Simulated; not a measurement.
# Mn3PdN: which magnetic order is lowest, part 2 of 2

Aim: find out whether Mn3PdN carries moments, and which collinear order costs least.

Plane-wave spin-polarised DFT; first run at PBEsol; each input names its own settings.

So far, largest site moment (μB): step 2 (start 1: ferro +++) 2.76; step 3 (ferrimagnetic, start moments [3.5, 3.5, -3.5, 0.0, 0.0] μB …) 2.86.

### 4. Run 3 (antiferro q=(0,0,1/2) +−−++−) (continued)

Level of this step: PBEsol; plane-wave spin-polarised DFT, collinear, PAW, self-consistent single point; PAW set soft_1.

Site moment by atom:

| atom | site moment (μB) |
| --- | --- |
| Mn1 | 2.84 |
| Mn2 | -2.84 |
| Mn3 | -2.84 |
| Mn4 | 2.84 |
| Mn5 | 2.68 |
| Mn6 | -2.68 |
| Pd7 | 0.17 |
| Pd8 | -0.17 |
| N9 | 0.00 |
| N10 | 0.00 |

The run ends antiferromagnetic, with moments up to 2.84 μB, 84.9 meV an atom below the first run in free energy.

### 5. Start 4: antiferro q=(1/2,1/2,1/2) +−+−+−

The density is converged from the given moments; the state reached depends on that start.

This order needs a doubled cell of 10 atoms.

This run holds the same structure in another cell (a 3.979 → 7.958 Å, b 3.979 → 5.627 Å, c 7.958 → 5.627 Å, α 90.0 → 60.0°, β 90.0 → 45.0°, γ 90.0 → 45.0°).

input.yaml reads:

```yaml
crystal:
  lattice:
    - [7.958, 0.0, 0.0]
    - [3.979, 3.979, 0.0]
    - [3.979, 0.0, 3.979]
  atoms:
    - { symbol: Mn, position: [0.5, 0.5, 0.5], spin: 3.5 }
    - { symbol: Mn, position: [0.0, 0.5, 0.5], spin: -3.5 }
    - { symbol: Mn, position: [0.0, 0.0, 0.5], spin: 3.5 }
    - { symbol: Mn, position: [0.5, 0.0, 0.5], spin: -3.5 }
    - { symbol: Mn, position: [0.0, 0.5, 0.0], spin: 3.5 }
    - { symbol: Mn, position: [0.5, 0.5, 0.0], spin: -3.5 }
    - { symbol: Pd, position: [0.0, 0.0, 0.0] }
    - { symbol: Pd, position: [0.5, 0.0, 0.0] }
    - { symbol: "N", position: [0.75, 0.5, 0.5] }
    - { symbol: "N", position: [0.25, 0.5, 0.5] }
magnetization:
  spin_polarized: true
kpoints:
  mp_grid: { grid: [5, 10, 10] }
hamiltonian:
  xc: pbesol
  pseudopotentials: { kind: paw, paw: { folder: soft_1 }, xc_functional: pbe }
scf:
  occupations: { method: fermi_dirac, width: 0.1 }
  lower_state_search: "off"
checkpoint:
  write: ground.run
  compress: false
  write_wavefunctions: false
  write_every: 100000
```

The run is started by

```
> dft run input.yaml --threads 4 --pin off --max-ram 8192MiB --backend cpu --events-out ev --progress --plain --runs-dir out
```

Numbers of over 12 decimals in the logs are rounded to 6 here.

Output:

```text
[...]
Crystal: 10 atoms, lattice volume = 125.995 Å³
Basis set: ecut = 420 eV, 2445 PW (Γ)
Bands: 95, of which v1, the nominal top of the filled ones, is band 68 counted from 1 (67 counted from 0)
Symmetry: 12 space group operations
[...]
k-points: 58 of 500
[...]
Starting moments: Σ|m| = 21 μB on 6 of 10 sites
[...]
Free energy (F): -37784.697538 eV
[...]
Internal energy: -37784.245062 eV  (E = F + TS)
E sigma→0 (E₀):  -37784.471300 eV
Entropy (-TS):   -0.452477 eV (-45.248 meV/atom)
Fermi energy:    16.019402 eV
[...]
[key lines of the parts left out:]
SCF converged after 14 iterations
Magnetization: 0.0000 μB (68.0000 up, 68.0000 down)
```

It took 16 s on 4 threads of Arm Neoverse V1, shared host; peak memory 1.1 GiB; 62 s of CPU time.

The run ends antiferromagnetic, with moments up to 2.64 μB, 6.21 meV an atom above the first run in free energy.

### 6. Start 5: antiferro q=(0,1/2,1/2) +−+−+−

The density is converged from the given moments; the state reached depends on that start.

This order needs a doubled cell of 10 atoms.

This run holds the same structure in another cell (a 7.958 → 3.979 Å, b 5.627 → 7.958 Å, α 60.0 → 45.0°, β 45.0 → 90.0°, γ 45.0 → 90.0°).

input.yaml, the sections that differ from step 5:

```yaml
crystal:
  lattice:
    - [3.979, 0.0, 0.0]
    - [0.0, 7.958, 0.0]
    - [0.0, 3.979, 3.979]
  atoms:
    - { symbol: Mn, position: [0.0, 0.0, 0.5], spin: 3.5 }
    - { symbol: Mn, position: [0.0, 0.5, 0.5], spin: -3.5 }
    - { symbol: Mn, position: [0.5, 0.75, 0.5], spin: 3.5 }
    - { symbol: Mn, position: [0.5, 0.25, 0.5], spin: -3.5 }
    - { symbol: Mn, position: [0.5, 0.25, 0.0], spin: 3.5 }
    - { symbol: Mn, position: [0.5, 0.75, 0.0], spin: -3.5 }
    - { symbol: Pd, position: [0.0, 0.0, 0.0] }
    - { symbol: Pd, position: [0.0, 0.5, 0.0] }
    - { symbol: "N", position: [0.5, 0.0, 0.5] }
    - { symbol: "N", position: [0.5, 0.5, 0.5] }
kpoints:
  mp_grid: { grid: [10, 5, 10] }
# magnetization, hamiltonian, scf, checkpoint: as in step 5
```

Output:

```text
[...]
Crystal: 10 atoms, lattice volume = 125.995 Å³
Basis set: ecut = 420 eV, 2465 PW (Γ)
Bands: 95, of which v1, the nominal top of the filled ones, is band 68 counted from 1 (67 counted from 0)
Symmetry: 4 space group operations
[...]
k-points: 108 of 500 (time reversal used)
[...]
Starting moments: Σ|m| = 21 μB on 6 of 10 sites
[...]
Per-site moments (μB) at R_I (Å): [(2.885633, 0.820669), (-2.885633, 0.820669), (2.710458, 0.820669), (-2.710458, 0.820669), (2.710458, 0.820669), (-2.710458, 0.820669), (-0.035394, 1.160601), (0.035394, 1.160601), (-0.020392, 0.820669), (0.020392, 0.820669)]
Free energy (F): -37785.230926 eV
[...]
Internal energy: -37784.925432 eV  (E = F + TS)
E sigma→0 (E₀):  -37785.078179 eV
Entropy (-TS):   -0.305493 eV (-30.549 meV/atom)
Fermi energy:    16.088895 eV
[...]
[key lines of the parts left out:]
SCF converged after 17 iterations
Magnetization: 0.0000 μB (68.0000 up, 68.0000 down)
```

Wall time 69 s (4 threads); peak memory 1.6 GiB.

The run ends antiferromagnetic, with moments up to 2.89 μB, 47.1 meV an atom below the first run in free energy.

### 7. The states side by side

Lowest of the starts tried; no proof of the ground state. Ranking, by row:

| typed order | final state | order kept | energy over the lowest (meV an atom) | energy (meV a magnetic atom) | largest moment (μB) | net moment (μB a cell) | atoms |
| --- | --- | --- | --- | --- | --- | --- | --- |
| antiferro q=(0,0,1/2) +--++- | antiferromagnetic | yes | 0 | 0 | 2.844 | 0 | 10 |
| ferri ++- | ferrimagnetic | yes | 15.02 | 25.03 | 2.86 | 3.191 | 5 |
| antiferro q=(0,1/2,1/2) +-+-+- | antiferromagnetic | yes | 37.73 | 62.88 | 2.886 | 0 | 10 |
| ferro +++ | ferromagnetic | yes | 84.86 | 141.4 | 2.764 | 9.707 | 5 |
| antiferro q=(1/2,1/2,1/2) +-+-+- | antiferromagnetic | yes | 91.06 | 151.8 | 2.643 | 0 | 10 |

### 8. Summary of results

- lowest state found: antiferromagnetic (typed antiferro q=(0,0,1/2) +−−++−)
- largest site moment in that state: 2.84 μB
- net moment a cell in that state: 0 μB
- next state: ferrimagnetic, 25.0 meV a magnetic atom higher

Of the runs that finished, the antiferromagnetic state from the start «antiferro q=(0,0,1/2) +−−++−» lies lowest, with moments up to 2.84 μB, 25 meV a magnetic atom below the next, a ferrimagnetic state. The moment on Mn1 and its copies runs from 2.64 to 2.89 μB over the orders, a modest change.

**Limits.** Only free energies at a smearing of 0.1 eV are compared; with states at the Fermi level the differences shift at zero width. Only 5 distinct end states were reached, which is no proof of the ground state: further patterns and wavevectors are not in the ranking. The cell is a database entry; whether it is the phase that this substance takes at low temperature was not checked, so the results belong to this structure alone. The program's own search for lower states was off in the run that this rests on.

[Logs and program files are shortened in this print: banners, set-up blocks, solver, clock and traceback lines can be left out without a mark of their own.]

[Logs are printed without paths, hosts, clocks, repeated set-up lines and the standing remarks that a program may print on its own settings, such as how far it seeks lower states.]

[Hosts, paths, dates, database ids (printed as entryN), source tags and the programs' standing remarks are cut or masked in the printed files.]

[Where a cell is said to come from a database of computed structures, the database is the Materials Project.]
